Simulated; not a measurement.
# Simulated XPS, UPS and emission spectra of SnI2O6F2, part 3 of 4

Aim: the valence spectrum of SnI2O6F2 from He I to hard X-rays, and which orbitals make each feature. Spin–orbit coupling is left out of the bands throughout.

DFT, PBEsol, plane-wave PAW, default files, scalar-relativistic (the session's first sound run).

So far, gap on the k-mesh (eV): step 2 (the base run, PBEsol) 3.52; step 3 (with LDA) 3.46.

## (4) With r²SCAN

This step: DFT, r2SCAN, plane-wave PAW, default files, scalar-relativistic.

The run is repeated with r²SCAN on the same cell, to see how much the levels hang on the functional.

The input, input.yaml:

```yaml
crystal:
  lattice:
    - [5.436, 0.0, 0.0]
    - [0.0, 9.91, 0.0]
    - [-1.6721850919, 0.0, 6.0543173041]
  atoms:
    - { symbol: I, position: [0.80788, 0.52035, 0.63372] }
    - { symbol: I, position: [0.19212, 0.02035, 0.36628] }
    - { symbol: I, position: [0.58269, 0.74455, 0.94551] }
    - { symbol: I, position: [0.41731, 0.24455, 0.05449] }
    - { symbol: Sn, position: [0.19466, 0.62865, 0.28763] }
    - { symbol: Sn, position: [0.80534, 0.12865, 0.71237] }
    - { symbol: F, position: [0.1011, 0.4967, 0.0487] }
    - { symbol: F, position: [0.8989, 0.9967, 0.9513] }
    - { symbol: F, position: [0.2881, 0.7631, 0.5265] }
    - { symbol: F, position: [0.7119, 0.2631, 0.4735] }
    - { symbol: O, position: [0.5238, 0.5695, 0.8787] }
    - { symbol: O, position: [0.4762, 0.0695, 0.1213] }
    - { symbol: O, position: [0.5338, 0.5268, 0.3901] }
    - { symbol: O, position: [0.4662, 0.0268, 0.6099] }
    - { symbol: O, position: [0.3485, 0.7632, 0.1102] }
    - { symbol: O, position: [0.6515, 0.2632, 0.8898] }
    - { symbol: O, position: [0.8614, 0.7376, 0.1822] }
    - { symbol: O, position: [0.1386, 0.2376, 0.8178] }
    - { symbol: O, position: [0.8615, 0.695, 0.7076] }
    - { symbol: O, position: [0.1385, 0.195, 0.2924] }
    - { symbol: O, position: [0.0485, 0.5033, 0.4782] }
    - { symbol: O, position: [0.9515, 0.0033, 0.5218] }
kpoints:
  mp_grid: { grid: [4, 2, 4] }
  band_path:
    path:
      - [0.0, 0.0, 0.0]
      - [0.0, 0.5, 0.0]
      - [0.0, 0.5, 0.5]
      - [0.0, 0.0, 0.5]
      - [0.0, 0.0, 0.0]
      - [-0.5, 0.0, 0.5]
      - [-0.5, 0.5, 0.5]
      - [0.0, 0.5, 0.0]
      - [-0.5, 0.5, 0.0]
      - [-0.5, 0.0, 0.0]
    npoints: 6
scf:
  occupations: { method: fermi_dirac, width: 0.02 }
  n_extra_bands: 40
hamiltonian:
  xc: r2scan
  pseudopotentials: { kind: paw }
output:
  forces: true
  stress: true
  dos:
    projected:
      site_lists:
        I: [0, 1, 2, 3]
        Sn: [4, 5]
        F: [6, 7, 8, 9]
        O: [10, 11, 12, 13, 14, 15, 16, 17, 18, 19, 20, 21]
    de: 0.05
    e_range: [-36, 12]
    nscf_kmesh: { grid: [8, 4, 6] }
  fatbands: true
```

Started as:

```console
dft run input.yaml --threads 4 --pin off --max-ram 8192MiB --backend cpu --events-out ev --progress --plain --runs-dir out
```

Numbers of over 12 decimals in the logs are rounded to 6 here.

Log:

```text
[...]
Crystal: 22 atoms, lattice volume = 326.151 Å³
Basis set: ecut = 500 eV, 8251 PW (Γ), exchange–correlation on 160×300×192 points (64 copies of the dense FFT grid, shifted against one another)
Bands: 138, of which v1, the nominal top of the filled ones, is band 98 counted from 1 (97 counted from 0)
Symmetry: 2 space group operations
[...]
k-points: 20 of 32
[...]
SCF iter   1: F=—  HF=-52231.096912 eV  |F-HF|=—  |Δ(HF+E_count)|=         —  Δρ=1.04e-2  dr2=3.58e-1  dr2_τ=1.16e0  ethr=1.77e-3  ⟨swp⟩=7.0  Hψ=13630  notcnv=0  defer=445
[...]
SCF iter   9: F=-52231.339158 eV  HF=-52231.339158 eV  |F-HF|=1.72e-8  |Δ(HF+E_count)|=   6.15e-8  Δρ=3.47e-6  dr2=3.68e-8  dr2_τ=3.53e-9  ethr=5.10e-11  ⟨swp⟩=14.7  Hψ=18049  notcnv=0
SCF 1 converged in 9 iterations: F = -52231.339158 eV  dr2 = 3.68e-8
[...]
SCF converged after 9 iterations
Free energy (F): -52231.339158 eV
[...]
Internal energy: -52231.339158 eV  (E = F + TS)
E sigma→0 (E₀):  -52231.339158 eV
Fermi energy:    6.862499 eV
[...]
--- Forces (eV/Å), atoms counted from 1 ---
  atom   1  I      0.08747063    -0.45454263     0.35954412
  atom   2  I     -0.08747063    -0.45454263    -0.35954412
  atom   3  I     -0.18998130     0.35658741    -0.51104359
  atom   4  I      0.18998130     0.35658741     0.51104359
  atom   5  Sn     0.06349070     0.03179718    -0.00269356
  atom   6  Sn    -0.06349070     0.03179718     0.00269356
  atom   7  F     -0.03892909    -0.16771536    -0.15193100
  atom   8  F      0.03892909    -0.16771536     0.15193100
  atom   9  F      0.05354666     0.07406005     0.12803562
  atom  10  F     -0.05354666     0.07406005    -0.12803562
  atom  11  O     -0.02462463    -0.23048750    -0.00960470
  atom  12  O      0.02462463    -0.23048750     0.00960470
  atom  13  O     -0.12996862     0.21550997    -0.21522756
  atom  14  O      0.12996862     0.21550997     0.21522756
  atom  15  O      0.05839559    -0.04977889    -0.00432533
  atom  16  O     -0.05839559    -0.04977889     0.00432533
  atom  17  O      0.22075893    -0.09882289     0.43077401
  atom  18  O     -0.22075893    -0.09882289    -0.43077401
  atom  19  O     -0.05877865     0.32562369    -0.02598722
  atom  20  O      0.05877865     0.32562369     0.02598722
  atom  21  O     -0.05645255    -0.00222613     0.00599130
  atom  22  O      0.05645255    -0.00222613    -0.00599130
  max |Σ_I F_I| component: 9.81e-6 eV/Å
--- Stress (GPa, compression-positive) ---
        1.494953      -0.000000       0.647657
       -0.000000       1.921431      -0.000000
        0.647655      -0.000000       1.929464
  P = ⅓ Tr σ = 1.7819 GPa (17.819 kbar)
--- Band table (eV; the first three rows and the last of 20) ---
  k-point 0: bands = [... 94 lower, 4.5323, 4.5681, 4.6594, 4.6838, 9.4189, 9.6303, 9.7774, 9.7899, ... 36 higher]
  k-point 1: bands = [... 94 lower, 4.4585, 4.5249, 4.6848, 4.7365, 9.2055, 9.4571, 9.7988, 10.0646, ... 36 higher]
  k-point 2: bands = [... 94 lower, 4.4813, 4.5043, 4.7147, 4.7467, 8.9041, 9.1189, 9.9697, 10.0382, ... 36 higher]
  k-point 19: bands = [... 94 lower, 4.5596, 4.5596, 4.6504, 4.6504, 9.9579, 9.9579, 10.0957, 10.0957, ... 36 higher]
```

Elapsed: 6.7 min, on 4 threads of Arm Neoverse V2, shared host; peak memory 3.5 GiB; 27 min of CPU time.

This step gave:

| Quantity | Value |
| --- | --- |
| free energy | -52231.3392 eV |
| Fermi energy | 6.862 eV |
| pressure | 1.782 GPa |
| gap on the k-mesh | 4.116 eV |
| share of occupied states in no projected shell | 0.0097 of the occupied states in the window |
| gap on the path | 4.116 eV |
| least direct gap on the path | 4.157 eV |

The electronic bands at the labelled points (eV, zero at the valence-band maximum; v1 is the highest filled band, c1 the lowest empty one):

```tsv
point	v4	v3	v2	v1	c1	c2	c3	c4
Γ	-0.26	-0.22	-0.13	-0.10	4.63	4.84	4.99	5.00
halfway	-0.26	-0.23	-0.12	-0.10	4.68	4.85	4.99	5.01
Z	-0.25	-0.25	-0.11	-0.11	4.79	4.79	5.00	5.00
halfway	-0.29	-0.29	-0.08	-0.08	4.52	4.52	5.14	5.14
D	-0.29	-0.29	-0.06	-0.06	4.20	4.20	5.22	5.22
halfway	-0.30	-0.29	-0.07	-0.04	4.13	4.29	5.19	5.24
B	-0.31	-0.28	-0.07	-0.04	4.12	4.33	5.18	5.25
halfway	-0.33	-0.26	-0.10	-0.05	4.42	4.67	5.01	5.28
Γ	-0.26	-0.22	-0.13	-0.10	4.63	4.84	4.99	5.00
halfway	-0.40	-0.27	-0.10	0.00	4.60	4.66	5.25	5.66
A	-0.28	-0.20	-0.16	-0.10	5.13	5.25	5.25	5.28
halfway	-0.26	-0.20	-0.16	-0.11	5.15	5.20	5.26	5.34
E	-0.23	-0.23	-0.14	-0.14	5.17	5.17	5.31	5.31
halfway	-0.32	-0.32	-0.05	-0.05	4.60	4.60	5.57	5.57
Z	-0.25	-0.25	-0.11	-0.11	4.79	4.79	5.00	5.00
halfway	-0.28	-0.28	-0.07	-0.07	4.44	4.44	5.37	5.37
C2	-0.29	-0.29	-0.03	-0.03	4.25	4.25	5.18	5.18
halfway	-0.33	-0.27	-0.04	-0.02	4.26	4.28	5.15	5.21
Y2	-0.34	-0.26	-0.06	-0.01	4.27	4.29	5.13	5.24
```

Of the projections kept (I s, I p, Sn s, F p, O s, O p, not projected), the largest for each band there; the rest of the weight can lie on other orbitals:

```tsv
point	v4	v3	v2	v1	c1	c2	c3	c4
Γ	O p 0.93	O p 0.94	O p 0.89	O p 0.85	I p 0.56	I p 0.46	I p 0.55	I p 0.33
Z	O p 0.92	O p 0.92	O p 0.88	O p 0.88	I p 0.55	I p 0.55	I p 0.38	I p 0.38
D	O p 0.78	O p 0.78	O p 0.85	O p 0.85	I p 0.37	I p 0.37	I p 0.52	I p 0.52
B	O p 0.76	O p 0.75	O p 0.90	O p 0.82	I p 0.38	I p 0.36	I p 0.51	I p 0.53
Γ	O p 0.93	O p 0.94	O p 0.89	O p 0.85	I p 0.56	I p 0.46	I p 0.55	I p 0.33
A	O p 0.86	O p 0.93	O p 0.85	O p 0.79	I p 0.45	I p 0.42	I p 0.48	I p 0.51
```

The two runs compared:

```tsv
quantity	this run	base run	difference
gap on the path (eV)	4.1162	3.5154	0.601
least direct gap on the path (eV)	4.1573	3.5489	0.608
gap on the k-mesh (eV)	4.1162	3.5154	0.601
```

The two runs differ clearly in the least direct gap on the path: 4.16 eV against 3.55 eV.

At this level the gap is 4.12 eV on the path.

## (5) Norm-conserving files

This step: DFT, PBEsol, plane waves, norm-conserving files, scalar-relativistic.

Norm-conserving files need a higher cutoff and test the potentials from another side.

input.yaml, as its differences from that of step 4:

```diff
@@ -47,4 +47,4 @@
 hamiltonian:
-  xc: r2scan
-  pseudopotentials: { kind: paw }
+  xc: pbesol
+  pseudopotentials: { kind: nc }
 output:
```

Log:

```text
scf.n_extra_bands = 40 over 78 filled bands (N_el = 156.0): the run solves 118 bands
Engine: dft, aarch64-unknown-linux-gnu
Pseudopotentials: kind: nc
Pseudopotential: I, nc, valence charge 7, recommended cutoff 952.398519 eV (normal), I.nc.paw (PseudoDojo's, or run here from an input of PseudoDojo's: the run reads no file of this project's for it)
Pseudopotential: Sn, nc, valence charge 14, recommended cutoff 979.609905 eV (normal), Sn.nc.paw (PseudoDojo's, or run here from an input of PseudoDojo's: the run reads no file of this project's for it)
Pseudopotential: F, nc, valence charge 7, recommended cutoff 1142.878222 eV (normal), F.nc.paw (PseudoDojo's, or run here from an input of PseudoDojo's: the run reads no file of this project's for it)
Pseudopotential: O, nc, valence charge 6, recommended cutoff 1142.878222 eV (normal), O.nc.paw (PseudoDojo's, or run here from an input of PseudoDojo's: the run reads no file of this project's for it)
Functional definition: PBEsol
  exchange = pbesol_x
  correlation = pbesol_c
Crystal: 22 atoms, lattice volume = 326.151 Å³
Basis set: ecut = 1142.878222 eV, 28595 PW (Γ), exchange–correlation on 120×240×144 points (8 copies of the dense FFT grid, shifted against one another)
Bands: 118, of which v1, the nominal top of the filled ones, is band 78 counted from 1 (77 counted from 0)
Symmetry: 2 space group operations
Space group: P21 (ITA 4), of the structure as read, at distance tolerance 6.9e-5 Å
k-points: 20 of 32
Non-local potential: I, projectors of the file, l = 0: 2, l = 1: 2, l = 2: 2, l = 3: 2
Non-local potential: Sn, projectors of the file, l = 0: 2, l = 1: 2, l = 2: 2, l = 3: 2
Non-local potential: F, projectors of the file, l = 0: 2, l = 1: 2, l = 2: 1
Non-local potential: O, projectors of the file, l = 0: 2, l = 1: 2, l = 2: 1
Initial density: superposition of atomic densities (chi_scale 0.1, normalization cell, long waves kept (reshape's long-wave potential 0.15 eV rms))
Initial wavefunctions: pseudopotential atomic-orbital guess
Functional: x = pbesol(κ = 0.804, μ = 0.123457), c = pbesol(β = 0.046)
SCF iter   1: F=—  HF=-13756.188908 eV  |F-HF|=—  |Δ(HF+E_count)|=         —  Δρ=1.47e-1  dr2=8.13e1  ethr=3.10e-3  ⟨swp⟩=6.3  Hψ=10634  notcnv=0  defer=309
preconditioner: auto → Resta (q_TF=auto, 2.413 Å⁻¹)  ε∞=2.8  [insulator: Δε(μ)=2.996 eV  Ē_g=19.250 eV  σ=0.020 eV  W_gap=1.00  n_scr=74 (ndim 8)  ℏωp=25.7 eV  f_vac=0.069  D(μ)=0.00/eV (n_scr^D=0)  ε∞_Penn≈2.8]
SCF iter   2: F=—  HF=-13735.316542 eV  |F-HF|=—  |Δ(HF+E_count)|=    2.09e1  Δρ=6.52e-2  dr2=7.33e0  ethr=3.10e-3  ⟨swp⟩=5.0  Hψ=5862  notcnv=0  defer=678
SCF iter   3: F=—  HF=-13733.446327 eV  |F-HF|=—  |Δ(HF+E_count)|=    1.87e0  Δρ=2.24e-2  dr2=1.07e0  ethr=3.10e-3  ⟨swp⟩=2.7  Hψ=4058  notcnv=0  defer=677
SCF iter   4: F=—  HF=-13733.199365 eV  |F-HF|=—  |Δ(HF+E_count)|=   2.47e-1  Δρ=7.68e-3  dr2=1.49e-1  ethr=6.86e-4  ⟨swp⟩=2.0  Hψ=2885  notcnv=0  defer=677
SCF iter   5: F=—  HF=-13733.182077 eV  |F-HF|=—  |Δ(HF+E_count)|=   1.73e-2  Δρ=2.53e-3  dr2=1.40e-2  ethr=9.55e-5  ⟨swp⟩=3.0  Hψ=3459  notcnv=0  defer=677
SCF iter   6: F=—  HF=-13733.183193 eV  |F-HF|=—  |Δ(HF+E_count)|=   1.12e-3  Δρ=8.48e-4  dr2=1.99e-3  ethr=8.95e-6  ⟨swp⟩=2.0  Hψ=3016  notcnv=0  defer=677
SCF iter   7: F=—  HF=-13733.183539 eV  |F-HF|=—  |Δ(HF+E_count)|=   3.45e-4  Δρ=3.49e-4  dr2=2.96e-4  ethr=1.28e-6  ⟨swp⟩=2.0  Hψ=2873  notcnv=0  defer=677
SCF iter   8: F=—  HF=-13733.183703 eV  |F-HF|=—  |Δ(HF+E_count)|=   1.65e-4  Δρ=9.44e-5  dr2=2.43e-5  ethr=1.90e-7  ⟨swp⟩=2.0  Hψ=3205  notcnv=0  defer=677
SCF iter   9: F=—  HF=-13733.183693 eV  |F-HF|=—  |Δ(HF+E_count)|=   1.02e-5  Δρ=6.87e-5  dr2=1.45e-5  ethr=1.56e-8  ⟨swp⟩=2.0  Hψ=3405  notcnv=0  defer=677
SCF iter  10: F=—  HF=-13733.183694 eV  |F-HF|=—  |Δ(HF+E_count)|=   4.26e-7  Δρ=1.53e-5  dr2=5.40e-7  ethr=9.31e-9  ⟨swp⟩=2.0  Hψ=2857  notcnv=0  defer=677
SCF iter  11: F=—  HF=-13733.183695 eV  |F-HF|=—  |Δ(HF+E_count)|=   9.83e-7  Δρ=9.21e-6  dr2=2.22e-7  ethr=6.41e-11  ⟨swp⟩=16.8  Hψ=18704  notcnv=0
SCF iter  12: F=-13733.183695 eV  HF=-13733.183695 eV  |F-HF|=3.75e-9  |Δ(HF+E_count)|=   1.15e-7  Δρ=3.85e-6  dr2=4.13e-8  ethr=6.41e-11  ⟨swp⟩=5.0  Hψ=8905  notcnv=0
SCF 1 converged in 12 iterations: F = -13733.183695 eV  dr2 = 4.13e-8
NSCF: frozen V_eff on 55 k-points
NSCF: frozen V_eff on 78 k-points
```

The job ended after 17 min (4 threads; peak memory 6.7 GiB).

The run was cut off at the time limit after its SCF cycle had converged; no result of it is taken.

(Part 3 of 4 ends here.)

[Logs are printed without paths, hosts, clocks, repeated set-up lines and the standing remarks that a program may print on its own settings, such as how far it seeks lower states.]

[Hosts, paths, dates, database ids (printed as entryN), source tags and the programs' standing remarks are cut or masked in the printed files.]

[Maps of the electrostatic potential energy from the program leave out the sawtooth potential of an applied field or a dipole correction, so their vacuum need not be flat; work functions include it.]

[Peak lists hold at most the 14 tallest peaks of each spectrum; further lines can be left out.]
